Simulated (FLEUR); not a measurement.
## Collinear magnetic orders of FeClO with FLEUR

A self-consistent run ends on one state, which hangs on the start. Several orders of FeClO are started in FLEUR and their energies compared.

Program: FLEUR MaX-R8.1. Level of theory: PBE with U = 4.5 eV on Fe d; all-electron FLAPW, Dirac cores, scalar-relativistic bands. Results are calculated unless marked as measured.

### 1. The starting structure

It takes space group Pmmn (No. 59, orthorhombic). Conventional cell: a = 3.302 Å, b = 3.780 Å, c = 7.917 Å, α = 90.00°, β = 90.00°, γ = 90.00°. Nearest to Fe lie 4 O at 1.96 to 2.10 Å and 2 Cl at 2.37 Å. Cl has 2 Fe at 2.37 Å nearest. Nearest to O lie 4 Fe at 1.96 to 2.10 Å. Farther neighbours and most contacts between anions are not listed.

As a file:

```xyz
6
Lattice="3.3020 0.0000 0.0000 0.0000 3.7800 0.0000 0.0000 0.0000 7.9170" Properties=species:S:1:pos:R:3 pbc="T T T"
Fe    1.6510    0.0000    0.9158
Fe    0.0000    1.8900    7.0012
Cl    0.0000    0.0000    2.6128
Cl    1.6510    1.8900    5.3042
O     0.0000    0.0000    7.5345
O     1.6510    1.8900    0.3825
```

### 2. Run 1 (ferro ++)

The parallel start is the test of whether parallel moments hold. A Hubbard U acts on the open shell, since semilocal functionals spread its electrons too much.

inpgen writes inp.xml from crystal.txt; cutoffs, mixing, functional, smearing and local orbitals are then set in the file. The k list default-1 (kpts.xml, not shown) is a Γ-centred 8×6×4 mesh; where the ranks do not divide the number of points, some are split in two of half the weight.

inp.xml reads:

```
<?xml version="1.0" encoding="UTF-8" standalone="no"?>
<fleurInput fleurInputVersion="0.39">
   <comment>
      FeClO
   </comment>
   <calculationSetup>
      <cutoffs Kmax="4.4" Gmax="13.2" GmaxXC="13.2" numbands="0"/>
      <scfLoop itmax="120" minDistance="0.0001" maxIterBroyd="15" imix="Anderson" alpha="0.05" precondParam="0.0" spinf="2.0" sdNocoIR="T"/>
      <coreElectrons ctail="T" frcor="F" kcrel="0" coretail_lmax="0"/>
      <xcFunctional name="pbe" relativisticCorrections="F"/>
      <magnetism jspins="2"/>
      <soc l_soc="F" theta="0.0" phi="0.0" spav="F"/>
      <expertModes spex="0" secvar="F"/>
      <geometryOptimization l_f="F" forcealpha="1.0" forcemix="BFGS" epsdisp="0.00001" epsforce="0.00001"/>
      <ldaU l_linMix="F" mixParam="0.05" spinf="1.0"/>
   </calculationSetup>
   <cell>
      <bzIntegration valenceElectrons="58.0" mode="hist" fermiSmearingEnergy="0.00183747">
         <kPointListSelection listName="default-1"/>
         <xi:include xmlns:xi="http://www.w3.org/2001/XInclude" href="kpts.xml"> </xi:include>
      </bzIntegration>
      <xi:include xmlns:xi="http://www.w3.org/2001/XInclude" href="sym.xml"> </xi:include>
      <bulkLattice scale="1.0">
         <bravaisMatrix>
            <row-1>    6.2398756634292001     0.0000000000000000     0.0000000000000000</row-1>
            <row-2>    0.0000000000000000     7.1431647509879994     0.0000000000000000</row-2>
            <row-3>    0.0000000000000000     0.0000000000000000    14.9609617284581979</row-3>
         </bravaisMatrix>
      </bulkLattice>
   </cell>
   <atomSpecies>
      <species name="Iron (Fe) 4.001" element="Fe" atomicNumber="26">
         <mtSphere radius="2.31" gridPoints="763" logIncrement="0.016"/>
         <atomicCutoffs lmax="8" lnonsphr="6"/>
         <electronConfig flipSpins="F">
            <coreConfig>(1s1/2) (2s1/2) (2p1/2) (2p3/2)</coreConfig>
            <valenceConfig>(3s1/2) (3p1/2) (3p3/2) (4s1/2) (3d3/2) (3d5/2)</valenceConfig>
            <stateOccupation state="(3d3/2)" spinUp="2.0" spinDown="0.4"/>
            <stateOccupation state="(3d5/2)" spinUp="3.0" spinDown="0.6"/>
         </electronConfig>
         <energyParameters s="4" p="4" d="3" f="4"/>
         <ldaU l="2" U="4.5" J="0.0" l_amf="F"/>
         <lo type="SCLO" l="0" n="3" eDeriv="0"/>
         <lo type="SCLO" l="1" n="3" eDeriv="0"/>
      </species>
      <species name="Chlorine (Cl)" element="Cl" atomicNumber="17">
         <mtSphere radius="2.05" gridPoints="677" logIncrement="0.017"/>
         <atomicCutoffs lmax="8" lnonsphr="6"/>
         <electronConfig flipSpins="F">
            <coreConfig>(1s1/2) (2s1/2) (2p1/2) (2p3/2)</coreConfig>
            <valenceConfig>(3s1/2) (3p1/2) (3p3/2)</valenceConfig>
            <stateOccupation state="(3p1/2)" spinUp="0.833333" spinDown="0.833333"/>
            <stateOccupation state="(3p3/2)" spinUp="1.666667" spinDown="1.666667"/>
         </electronConfig>
         <energyParameters s="3" p="3" d="3" f="4"/>
      </species>
      <species name="Oxygen (O)" element="O" atomicNumber="8">
         <mtSphere radius="1.31" gridPoints="433" logIncrement="0.024"/>
         <atomicCutoffs lmax="6" lnonsphr="4"/>
         <electronConfig flipSpins="F">
            <coreConfig>(1s1/2)</coreConfig>
            <valenceConfig>(2s1/2) (2p1/2) (2p3/2)</valenceConfig>
            <stateOccupation state="(2p1/2)" spinUp="0.666667" spinDown="0.666667"/>
            <stateOccupation state="(2p3/2)" spinUp="1.333333" spinDown="1.333333"/>
         </electronConfig>
         <energyParameters s="2" p="2" d="3" f="4"/>
      </species>
   </atomSpecies>
   <atomGroups>
      <atomGroup species="Iron (Fe) 4.001">
         <relPos label="                   1">1.000/4.000 -1.000/4.000 .1156800000</relPos>
         <relPos label="                   2">-1.000/4.000 1.000/4.000 -.1156800000</relPos>
         <force calculate="T" relaxXYZ="TTT"/>
      </atomGroup>
      <atomGroup species="Chlorine (Cl)">
         <relPos label="                   3">-1.000/4.000 -1.000/4.000 .3300300000</relPos>
         <relPos label="                   4">1.000/4.000 1.000/4.000 -.3300300000</relPos>
         <force calculate="T" relaxXYZ="TTT"/>
      </atomGroup>
      <atomGroup species="Oxygen (O)">
         <relPos label="                   5">-1.000/4.000 -1.000/4.000 -.0483200000</relPos>
         <relPos label="                   6">1.000/4.000 1.000/4.000 .0483200000</relPos>
         <force calculate="T" relaxXYZ="TTT"/>
      </atomGroup>
   </atomGroups>
   <output dos="F" band="F" slice="F">
      <bandDOS minEnergy="-.5*Htr" maxEnergy="0.5*Htr" sigma="0.015" storeEVData="T"/>
      <plotting iplot="0" polar="F">
         <plot TwoD="T" vec1="  1.0  0.0  0.0" vec2="  0.0  1.0  0.0" vec3="  0.0  0.0  1.0" zero="  0.0  0.0  0.0" file="plot"/>
      </plotting>
      <moessbauerParams electricFieldGradient="F" isomerShift="F" coreHyperfine="F" valenceHyperfine="F"/>
   </output>
</fleurInput>
```

crystal.txt reads:

```
FeClO
&input film=F cartesian=F /
3.30200000000  0.00000000000  0.00000000000
0.00000000000  3.78000000000  0.00000000000
0.00000000000  0.00000000000  7.91700000000
1.8897261246
1.0 1.0 1.0

6
26 0.50000000000  0.00000000000  0.11568000000 : 4.001
26 0.00000000000  0.50000000000  0.88432000000 : 4.001
17 0.00000000000  0.00000000000  0.33003000000
17 0.50000000000  0.50000000000  0.66997000000
8 0.00000000000  0.00000000000  0.95168000000
8 0.50000000000  0.50000000000  0.04832000000

&kpt div1=8 div2=6 div3=4 gamma=T /
```

Launch:

```
$ OMP_NUM_THREADS=1 inpgen -f crystal.txt > inpgen.log  # inp.xml is then edited as shown
$ OMP_NUM_THREADS=1 mpirun -n 4 fleur_MPI > fleur.log
```

The log of the run:

```text
Welcome to FLEUR        (www.flapw.de)
      MaX-Release 8.1          (www.max-centre.eu)

 ========== k-point set info ==========
 Selected k-point list: default-1
 k-point list type: mesh
 8 x 6 x 4
 Number of k points: 60

 ------------Calculation Setup---------------------------
 Number of MPI-tasks      :            4
 Number of PE/node        :            4
 Number of OMP-threads    :            1
 k-points in parallel     :            4
 pe's per k-point         :            1
 No of k-point loops      :           15
 Eigenvalue solver        :       lapack
 Number of basis functions:         1016
 Approximate size of matrices (H+S) per k-point:         0.015 GB
 --------------------------------------------------------
 no density matrix found ... skipping LDA+U
 Reset of history
 Iteration:     1   Distance:      20.86143532 me/bohr^3
 Iteration:     2   Distance:      18.59897231 me/bohr^3
 Iteration:     3   Distance:      15.61014841 me/bohr^3
 Iteration:     4   Distance:      10.52904713 me/bohr^3
 Iteration:     5   Distance:      11.21164940 me/bohr^3
 Iteration:     6   Distance:       2.80791353 me/bohr^3
 Iteration:     7   Distance:       2.05683907 me/bohr^3
 Iteration:     8   Distance:       2.41051721 me/bohr^3
 Iteration:     9   Distance:       0.75371256 me/bohr^3
 Iteration:    10   Distance:       0.75565598 me/bohr^3
 Iteration:    11   Distance:       0.21156954 me/bohr^3
 Iteration:    12   Distance:       0.16452587 me/bohr^3
 Iteration:    13   Distance:       0.05352438 me/bohr^3
 Iteration:    14   Distance:       0.02793793 me/bohr^3
 Iteration:    15   Distance:       0.01209891 me/bohr^3
 Iteration:    16   Distance:       0.01012388 me/bohr^3
 Iteration:    17   Distance:       0.00873590 me/bohr^3
 Iteration:    18   Distance:       0.00375111 me/bohr^3
 Iteration:    19   Distance:       0.00174907 me/bohr^3
 Iteration:    20   Distance:       0.00100548 me/bohr^3
 Iteration:    21   Distance:       0.00050783 me/bohr^3
 Iteration:    22   Distance:       0.00044620 me/bohr^3
 Iteration:    23   Distance:       0.00008129 me/bohr^3

 ********************************************************************
 Run finished successfully
 Stop message:
   all done
 ********************************************************************

--- out.xml (last complete iteration) ---
<iteration numberForCurrentRun="   23" overallNumber="   23">
         [... left out ...]
         <bandgap value="1.5533004874" units="eV"/>
         <sumValenceSingleParticleEnergies value="-39.5252016595" units="Htr"/>
         <FermiEnergy value="0.1236125454" units="Htr"/>
         <valenceDensity>
            <mtCharges spin="1">
               <mtCharge atomType="1" total="9.3633816" s="1.1744550" p="3.2124245" d="4.9213367" f="0.0400236"/>
               <mtCharge atomType="2" total="2.7223478" s="0.8135890" p="1.8940540" d="0.0124405" f="0.0017017"/>
               <mtCharge atomType="3" total="2.2485001" s="0.6598164" p="1.5856585" d="0.0026295" f="0.0003388"/>
            </mtCharges>
            <mtCharges spin="2">
               <mtCharge atomType="1" total="5.1029430" s="1.1456193" p="3.1806806" d="0.7275397" f="0.0359589"/>
               <mtCharge atomType="2" total="2.5249646" s="0.8072979" p="1.7063389" d="0.0102547" f="0.0008521"/>
               <mtCharge atomType="3" total="1.9174707" s="0.6349746" p="1.2811735" d="0.0011756" f="0.0001302"/>
            </mtCharges>
            <spinDependentCharge spin="1" total="34.0000000" interstitial="5.3315409" mtSpheres="28.6684591"/>
            <spinDependentCharge spin="2" total="24.0000000" interstitial="4.9092432" mtSpheres="19.0907568"/>
            <totalCharge value="58.0000000000"/>
         </valenceDensity>
         [... left out ...]
         <allElectronCharges>
            <spinDependentCharge spin="1" total="56.0000000" interstitial="5.3315911" mtSpheres="50.6684089"/>
            <spinDependentCharge spin="2" total="46.0000000" interstitial="4.9092931" mtSpheres="41.0907069"/>
            <totalCharge value="101.9999999889"/>
         </allElectronCharges>
         <magneticMomentsInMTSpheres units="muBohr">
            <globalMagMoment atomType="1" vec="0.00000   0.00000   4.26044"/>
            <localMagMoment atomType="1" vec="0.00000   0.00000   4.26044"/>
            <globalMagMoment atomType="2" vec="0.00000   0.00000   0.19738"/>
            <localMagMoment atomType="2" vec="0.00000   0.00000   0.19738"/>
            <globalMagMoment atomType="3" vec="0.00000   0.00000   0.33103"/>
            <localMagMoment atomType="3" vec="0.00000   0.00000   0.33103"/>
         </magneticMomentsInMTSpheres>
         <moessbauerParams unitsHFF="kG" unitsIS="e/bohr^3" unitsEFG="Htr/bohr^2">
         </moessbauerParams>
         <totalEnergy value="    -3619.0214388214" units="Htr">
            <sumOfEigenvalues value="    -2081.9852017302">
               <coreElectrons value="-2042.4600000707"/>
               <valenceElectrons value="-39.5252016595"/>
            </sumOfEigenvalues>
            <densityCoulombPotentialIntegral value="-5499.7110357514"/>
            <densityEffectivePotentialIntegral value="-5739.8887446519"/>
            <chargeDenXCDenIntegral value="-185.4002125104"/>
            <FockExchangeEnergyValence value="0.0000000000"/>
            <FockExchangeEnergyCore value="0.0000000000"/>
            <atomTypeDependentContributions atomType="1">
               <electronNucleiInteractionDifferentMTs value="3033.3957760422"/>
               <MadelungTerm value="-19.8892280216"/>
            </atomTypeDependentContributions>
            <atomTypeDependentContributions atomType="2">
               <electronNucleiInteractionDifferentMTs value="1090.5025230904"/>
               <MadelungTerm value="-17.1767921776"/>
            </atomTypeDependentContributions>
            <atomTypeDependentContributions atomType="3">
               <electronNucleiInteractionDifferentMTs value="170.7214830274"/>
               <MadelungTerm value="-10.8096621062"/>
            </atomTypeDependentContributions>
            <dftUCorrection value="-0.8262131083"/>
            <tkbTimesEntropy value="0.0000000000"/>
            <freeEnergy value="-3619.0214388214"/>
            <extrapolationTo0K value="-3619.0214388214"/>
         </totalEnergy>
         <ldaUDensityMatrix>
            <densityMatrixFor spin="1" atomType="1" uIndex="1" l="2" U="4.50000000" J="0.00000000">
               (+0.98708,+0.00000) (+0.00000,+0.00000) (+0.01109,+0.00000) (+0.00000,+0.00000) (+0.01618,+0.00000)
               (+0.00000,+0.00000) (+0.98641,+0.00000) (+0.00000,+0.00000) (-0.01184,+0.00000) (+0.00000,+0.00000)
               (+0.01109,+0.00000) (+0.00000,+0.00000) (+0.97436,+0.00000) (+0.00000,+0.00000) (+0.01109,+0.00000)
               (+0.00000,+0.00000) (-0.01184,+0.00000) (+0.00000,+0.00000) (+0.98641,+0.00000) (+0.00000,+0.00000)
               (+0.01618,+0.00000) (+0.00000,+0.00000) (+0.01109,+0.00000) (+0.00000,+0.00000) (+0.98708,+0.00000)
            </densityMatrixFor>
            <densityMatrixFor spin="2" atomType="1" uIndex="1" l="2" U="4.50000000" J="0.00000000">
               (+0.14208,+0.00000) (+0.00000,+0.00000) (+0.05617,+0.00000) (+0.00000,+0.00000) (+0.07695,+0.00000)
               (+0.00000,+0.00000) (+0.17425,+0.00000) (+0.00000,+0.00000) (-0.08998,+0.00000) (+0.00000,+0.00000)
               (+0.05617,+0.00000) (+0.00000,+0.00000) (+0.09487,+0.00000) (+0.00000,+0.00000) (+0.05617,+0.00000)
               (+0.00000,+0.00000) (-0.08998,+0.00000) (+0.00000,+0.00000) (+0.17425,+0.00000) (+0.00000,+0.00000)
               (+0.07695,+0.00000) (+0.00000,+0.00000) (+0.05617,+0.00000) (+0.00000,+0.00000) (+0.14208,+0.00000)
            </densityMatrixFor>
         </ldaUDensityMatrix>
         <ldaUDensityMatrixConvergence>
            <distance spin="1" distance="0.000000"/>
            <distance spin="2" distance="0.000002"/>
         </ldaUDensityMatrixConvergence>
         <densityConvergence units="me/bohr^3">
            <chargeDensity spin="1" distance="0.0000387212"/>
            <chargeDensity spin="2" distance="0.0000579354"/>
            <overallChargeDensity distance="0.0000812894"/>
            <spinDensity distance="0.0000557108"/>
         </densityConvergence>
      </iteration>
```

The job ended after 1.9 min (4 MPI ranks of AMD EPYC 9R45, shared host; peak memory 0.49 GiB).

Spin moment in the muffin-tin sphere by atom:

| atom | spin moment in the muffin-tin sphere (μB) |
| --- | --- |
| Fe1 | 4.26 |
| Fe2 | 4.26 |
| Cl3 | 0.20 |
| Cl4 | 0.20 |
| O5 | 0.33 |
| O6 | 0.33 |

Read from the output:

* free energy: -98478.5902 eV
* program's band gap on this mesh (in a metal only a level spacing): 1.553 eV
* magnetization: 10 μB
* final state: ferromagnetic

After 23 cycles the largest moment stands at 4.26 μB.

(Continued in part 2 of 3.)

[Logs and program files are shortened in this print: banners, set-up blocks, solver, clock and traceback lines can be left out without a mark of their own.]

[Logs are printed without paths, hosts, clocks, repeated set-up lines and the standing remarks that a program may print on its own settings, such as how far it seeks lower states.]

[Hosts, paths, dates, database ids (printed as entryN), source tags and the programs' standing remarks are cut or masked in the printed files.]

[Where a cell is said to come from a database of computed structures, the database is the Materials Project.]
